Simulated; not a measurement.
# GaP (F-43m): Ga_i (6-fold void), q = +2, part 2 of 2

Wanted: the geometry of Ga_i (6-fold void) at charge +2 in GaP (F-43m), and the states that it brings. We take a cell of 54 host atoms with 1 Ga put in.

Plane-wave PAW DFT, r2SCAN and HSE06; relaxation and single points of a defect supercell at fixed charge in a uniform background.

So far: Starting point; Relaxation, r2SCAN.

## (3) Levels and charges at this geometry

Level of this step: plane-wave PAW DFT, r2SCAN; single point of a supercell at fixed charge in a uniform background; PAW set soft_1.

This run also reports how far each state near the gap is spread, and the spin density at the nuclei.

qp2_M1.semi/input.yaml reads:

```yaml
crystal:
  checkpoint: "../qp2_M1.relax.run"
  host: checkpoint
total_charge: 2
basis:
  ecutwfc: 500
  xc_grid: 2
hamiltonian:
  xc: r2scan
  pseudopotentials: { kind: paw, paw: { folder: soft_1 } }
kpoints:
  mp_grid: { grid: [2, 2, 2], shift: [0.5, 0.5, 0.5] }
magnetization:
  spin_polarized: true
  initial_magnetization: 1
  spin_locking: { lock_magnetization: hard }
scf:
  occupations: { method: fixed }
  max_iter: 60
output:
  forces: true
  charged_corrections:
    epsilon: 10.68
    static_epsilon: 12.72
    defect_position: [0.291667, 0.791667, 0.791667]
  eigenvalues: true
  eigenstates: { localisation: true }
  efg: {}
checkpoint:
  read: "../qp2_M1.relax.run"
  write: "../qp2_M1.semi.run"
  compress: false
  write_wavefunctions: false
  write_every: 100000
```

Command:

```
dft run input.yaml --threads 32 --pin off --max-ram 84787MiB --backend cuda --events-out ev --progress --plain --runs-dir out --max-vram 78GiB
```

Numbers of over 12 decimals in the logs are rounded to 6 here.

What it wrote:

```text
[...]
crystal.checkpoint: the structure is that of <dir>, a `relax` run, at its step 13: its result, under r2scan at a charge of 2 e; 55 atoms read, 0 with a starting moment; crystal.structure_sha256 for this input is
[...]
device memory: the entry about to start is reckoned to put 25.2 GiB on a device that reports 133.3 GiB free (of which the cap on the GPU budget leaves the run 78.0 GiB)
GPU FFT provider: cuFFT
GPU libraries: cuBLAS 13.8.1, cuFFT 12.4.0, cuSOLVER 12.3.2
GPU matrix products: emulated (plane waves: as basis.precision tells), large ones in fixed point in workspaces of 1.00 GiB
Crystal: 55 atoms, lattice volume = 1093.658 Å³
Basis set: ecut = 500 eV, 27725 PW (Γ), exchange–correlation on 180×180×180 points (8 copies of the dense FFT grid, shifted against one another)
Bands: 304, of which v1, the nominal top of the filled ones, is band 249 counted from 1 (248 counted from 0)
Symmetry: 1 space group operations
[...]
k-points: 4 of 8 (time reversal used)
[...]
Stability of the state it starts from, as read at its close in the collinear treatment: not read, because the mixer in use, unlike msr1, does not test its closes by its own steps (another_mixer); its run was given moments
Starting moments: Σ|m| = 1 μB on 55 of 55 sites; this step starts from the density that it was given
[...]
GPU buffer pool allocated for 729000 grid points (all kernels)
GPU transforms: local potential and band sums: pruned to the plane-wave sphere, on 90×90×90
[...]
SCF iter   1: F=—  HF=-126665.491142 eV  |Δ(HF+E_count)|=         —  Δρ=9.14e-7 (↑9.12e-7 ↓9.14e-7)  dr2=3.12e-8  dr2_τ=1.15e-10  dr2_m=2.42e-11  M=1.000 μB ∫|m|=1.172 μB  Hψ=6010
[...]
SCF iter   2: F=-126665.491143 eV  HF=-126665.491142 eV  |Δ(HF+E_count)|=   3.57e-8  Δρ=7.36e-7 (↑7.33e-7 ↓7.36e-7)  dr2=2.03e-8  dr2_τ=6.90e-11  dr2_m=1.57e-12  M=1.000 μB ∫|m|=1.172 μB  Hψ=4456
SCF 1 converged in 2 iterations: F = -126665.491143 eV  dr2 = 2.03e-8
[...]
this state was not tested for a lower state beside it, because the mixer in use, unlike msr1, does not test its closes by its own steps (another_mixer; see scf.mixing.algorithm and scf.lower_state_search)
SCF converged after 2 iterations
Magnetization: 1.0000 μB (249.0000 up, 248.0000 down)
Absolute magnetization: 1.1036 μB (∫|ρ↑−ρ↓|, with the PAW one-centre terms)
[...]
Per-site moments (μB) at R_I (Å): [(0.00293494, 0.967138), (0.00262639, 0.966494), (0.000124082, 0.969611), [... 6 left out ...]
Free energy (F): -126665.491143 eV
[...]
Internal energy: -126665.491143 eV  (E = F + TS)
E sigma→0 (E₀):  -126665.491143 eV
Fermi energy:    7.208377 (↑ 7.276275, ↓ 6.956781) eV
[...]
--- Forces (eV/Å), atoms counted from 1 ---
  atom   1  Ga     0.00042439     0.00198390     0.00162769
  atom   2  P      0.00439555     0.00228628     0.00259157
  [... 4 atoms left out ...]
  [... 49 more lines of this table ...]
  max |Σ_I F_I| component: 8.42e-4 eV/Å
--- PAW observables at the nuclei: V_zz in 10²¹ V/m², potentials from the cell's mean, atoms counted from 1 ---
  [...]
--- Charged-cell corrections in eV (Makov–Payne, q = +2.000 e, ε = 10.680 of the electrons, 12.720 with the ions) ---
[...]
E_corr1          = +0.755944  (monopole, q²α_M/2εL)
  F Makov-Payne    = n/a  (the rows are of the electrons' constant alone; dft place-levels tells what screens the charge)
[...]
--- Band table (eV; the first three rows and the last of 8) ---
[...]
```

Elapsed: 7.3 s, on 1 × NVIDIA GB200 with 32 threads of Arm Neoverse V2, shared host; peak memory 3.2 GiB; 1.9 min of CPU time.

From eigenstates.tsv, first k-point; energies on the run's zero. The participation number counts the atoms that a state is spread over, of 55; bands count from 0.

| spin | band | energy (eV) | occupation | participation | largest share on | share |
| --- | --- | --- | --- | --- | --- | --- |
| down | 242 | 6.169 | 1.00 | 39.4 | P22 | 0.04 |
| down | 243 | 6.171 | 1.00 | 43.9 | P38 | 0.05 |
| down | 244 | 6.386 | 1.00 | 45.2 | P2 | 0.03 |
| down | 245 | 6.386 | 1.00 | 45.2 | P44 | 0.03 |
| down | 246 | 6.956 | 1.00 | 42.1 | P38 | 0.04 |
| down | 247 | 6.957 | 1.00 | 42.0 | P38 | 0.04 |
| down | 248 | 7.141 | 0.00 | 12.9 | Ga55 | 0.24 |
| down | 249 | 8.984 | 0.00 | 34.9 | Ga55 | 0.07 |
| down | 250 | 9.190 | 0.00 | 50.8 | Ga23 | 0.03 |
| down | 251 | 9.192 | 0.00 | 50.5 | Ga23 | 0.03 |
| down | 252 | 9.265 | 0.00 | 43.1 | Ga35 | 0.05 |
| up | 243 | 6.156 | 1.00 | 39.1 | P22 | 0.04 |
| up | 244 | 6.370 | 1.00 | 44.9 | P2 | 0.04 |
| up | 245 | 6.370 | 1.00 | 44.8 | P44 | 0.03 |
| up | 246 | 6.865 | 1.00 | 14.3 | Ga55 | 0.22 |
| up | 247 | 6.940 | 1.00 | 41.6 | P38 | 0.04 |
| up | 248 | 6.941 | 1.00 | 41.6 | P38 | 0.04 |
| up | 249 | 8.918 | 0.00 | 30.9 | Ga55 | 0.09 |
| up | 250 | 9.169 | 0.00 | 50.3 | Ga23 | 0.03 |
| up | 251 | 9.171 | 0.00 | 50.1 | Ga23 | 0.04 |
| up | 252 | 9.221 | 0.00 | 39.4 | Ga35 | 0.05 |
| up | 253 | 9.354 | 0.00 | 33.3 | Ga55 | 0.07 |

The largest moments in the atoms' spheres: Ga55 0.21, P16 0.03, P18 0.03, P12 0.03, P34 0.03, P30 0.03 μB.

Contact couplings A = (2/3) μ0 ge μB gN μN ρs / (2S h), for each element's most abundant magnetic isotope:

```csv
atom,isotope,distance from the centre (Å),contact spin density (e/Å³),A (MHz)
Ga55,69Ga,1.14,32.7,5207.9
Ga23,69Ga,2.44,1.23,195.3
Ga31,69Ga,2.43,1.22,194.0
Ga53,69Ga,3.70,1.16,185.2
Ga35,69Ga,2.44,1.01,161.2
P46,31P,5.98,0.289,77.6
P8,31P,4.57,0.277,74.2
P4,31P,4.58,0.275,73.7
P10,31P,4.58,0.257,69.0
P12,31P,2.28,0.243,65.3
```

## (4) Single point on the relaxed structure, HSE06

Exact exchange opens the gap and lessens the self-interaction that spreads bound carriers; this run is a single point, since a relaxation would cost many times more. This run also reports how far each state near the gap is spread, and the spin density at the nuclei.

qp2_M1.hybm/input.yaml, as its differences from qp2_M1.semi/input.yaml of step 3:

```diff
@@ -5,6 +5,6 @@
 basis:
-  ecutwfc: 500
+  ecutwfc: 420
   xc_grid: 2
 hamiltonian:
-  xc: r2scan
+  xc: hse06
   pseudopotentials: { kind: paw, paw: { folder: soft_1 } }
@@ -29,4 +29,3 @@
 checkpoint:
-  read: "../qp2_M1.relax.run"
-  write: "../qp2_M1.semi.run"
+  write: "../qp2_M1.hybm.run"
   compress: false
```

What it wrote:

```text
[...]
davidson cushion auto → on  (no smearing: the cushion is to keep the highest requested band from converging to the state above it; pin scf.eigensolver.cushion to override)
[...]
Crystal: 55 atoms, lattice volume = 1093.658 Å³
Basis set: ecut = 420 eV, 21331 PW (Γ), exchange–correlation on 160×160×160 points (8 copies of the dense FFT grid, shifted against one another)
Bands: 304, of which v1, the nominal top of the filled ones, is band 249 counted from 1 (248 counted from 0)
Symmetry: 1 space group operations
[...]
k-points: 4 of 8 (time reversal used)
[...]
Starting moments: Σ|m| = 1 μB on 1 of 55 sites
[...]
iter 1 solved again at ethr=4.68e-3 eV; its pass at ethr=1.00e-1 eV (dr2=2.33e1 eV) is discarded
[...]
Magnetization: 1.0000 μB (249.0000 up, 248.0000 down)
Absolute magnetization: 1.0866 μB (∫|ρ↑−ρ↓|, with the PAW one-centre terms)
[...]
Per-site moments (μB) at R_I (Å): [(0.00299759, 0.967138), (0.00227107, 0.966494), (4.061614361556468e-5, 0.969611), [... 6 left out ...]
Free energy (F): -126392.027957 eV
Frozen-core exchange: fock
[...]
Internal energy: -126392.027957 eV  (E = F + TS)
E sigma→0 (E₀):  -126392.027957 eV
Fermi energy:    7.135981 (↑ 7.135981, ↓ 6.711430) eV
[...]
--- Forces (eV/Å), atoms counted from 1 ---
  atom   1  Ga     0.00339431    -0.00367767    -0.00405049
  atom   2  P      0.00652401     0.00152952     0.00199841
  [... 4 atoms left out ...]
  [... 49 more lines of this table ...]
  max |Σ_I F_I| component: 2.78e-4 eV/Å
[...]
E_corr1          = +0.755944  (monopole, q²α_M/2εL)
[...]
--- Band table (eV; the first three rows and the last of 8) ---
[...]
```

Wall time 50 s (1 × NVIDIA GB200 with 32 threads); peak memory 5.2 GiB; 6 min of CPU time.

Reading the cycles: dr2 is the Hartree energy of the density residual (eV), the measure of convergence; HF is the Harris–Foulkes estimate of the energy, which meets the free energy F at convergence.

Under HSE06 at a 2×2×2 shifted mesh the largest force component on this structure is 0.08 eV/Å.

Under HSE06 at the first k-point of a 2×2×2 shifted mesh, the highest filled state is spin down, spread over 42 of 55 atoms, and the lowest empty one, 0.56 eV above it, is spin down, spread over 12 of 55 atoms.

The largest moments in the atoms' spheres: Ga55 0.23, P16 0.03, P12 0.03, P18 0.03, P34 0.03, P28 0.03 μB.

Isotropic hyperfine couplings from the contact spin densities (Fermi contact term with core polarisation, no dipolar part), the largest:

```csv
atom,isotope,distance from the centre (Å),contact spin density (e/Å³),A (MHz)
Ga55,69Ga,1.14,34.7,5529.5
Ga23,69Ga,2.44,1.18,188.2
Ga31,69Ga,2.43,1.17,187.0
Ga53,69Ga,3.70,1.12,178.9
Ga35,69Ga,2.44,0.998,159.0
```

From the caveats of place-levels on the HSE06 run of this state at a 2×2×2 shifted mesh, each cut to its opening words:

- charge +2 (1 μB): how wide its charge is, is not read beside other atoms or cores, and a band state would take no correction
- charge +2 (1 μB): the far atoms show a dipole or second moment of the defect's charge, for which the correction takes or leaves out 0.085 eV: further moments aren't read, and [...]
- charge +2 (1 μB): it set out from the moments of a save, which an earlier run chose
- charge +2 (1 μB): flagged: stability check not made

## (5) Summary of results

```yaml
charge: +2
total_moment: 1.00 μB, locked in the input
energy_gained_in_the_first_finished_relaxation_of_this_state_as_set_up: 3.36 eV, from the start as set up
largest_displacement_from_the_places_given_at_the_start_r2scan: 1.14 Å
neighbours_of_ga55_r2scan: Ga 2.55, Ga 2.55, Ga 2.55, Ga 2.56, P 2.73, P 2.73, P 2.73, P 2.75, P 2.76, P 2.76 Å
states_at_the_filling_edge_r2scan_2x2x2_shifted_mesh: highest filled above lowest empty
largest_moment_in_an_atom_s_sphere_r2scan_2x2x2_shifted_mesh: 0.21 μB on Ga55, 1.1 Å from the centre
highest_filled_state_at_the_first_k_point_hse06_2x2x2_shifted_mesh: spin down, spread over 42 of 55 atoms
lowest_empty_state_at_the_first_k_point_hse06_2x2x2_shifted_mesh: 0.56 eV above it, spin down, spread over 12 of 55 atoms
largest_moment_in_an_atom_s_sphere_hse06_2x2x2_shifted_mesh: 0.23 μB on Ga55, 1.1 Å from the centre
largest_contact_hyperfine_coupling_hse06_2x2x2_shifted_mesh: 5529 MHz (69Ga, Ga55)
```

At charge +2 the cell relaxes by 3.36 eV from its start (a figure that depends in part on that start) in its first finished relaxation; after the last one (r2SCAN) atoms stand up to 1.14 Å from the places given at the start; at the first k-point (HSE06, 2×2×2 shifted mesh) the highest filled state is spread over 42 of 55 atoms and the lowest empty one lies 0.56 eV above it. place-levels (HSE06) holds charge +2 at 1 μB, and puts (+3/+2) at 0.67 eV (no change of the lowest state) and (+2/+1) at 0.16 eV (no change of the lowest state) above the valence top, with a gap of 2.29 eV. The energy fell by 3.357 eV from the randomly displaced start; against the sites as typed, Ga55 ends farthest off, by 1.14 Å, once the mean shift is taken out. Ga55 ends 1.14 Å from where it was put, so the defect's name tells the start alone. Under r2SCAN at a 2×2×2 shifted mesh, the highest filled level lies above the lowest empty one, over k-points or spin channels, which fixed occupations don't describe. Under r2SCAN at a 2×2×2 shifted mesh, the place-levels run that reads this state adds a band-filling term of -0.08 eV, which it does where it finds carriers beyond a band edge of the host. Keep in mind (r2SCAN results): r2SCAN makes the gap too small and tends to spread out bound carriers.

[Logs are printed without paths, hosts, clocks, repeated set-up lines and the standing remarks that a program may print on its own settings, such as how far it seeks lower states.]

[Hosts, paths, dates, database ids (printed as entryN), source tags and the programs' standing remarks are cut or masked in the printed files.]

[A defect's name tells the site on which it was built; relaxed atoms can leave that site.]

[For some hosts the program warned that the k-mesh of the response run may be too coarse for force constants and the static dielectric constant; such warnings are not shown here.]
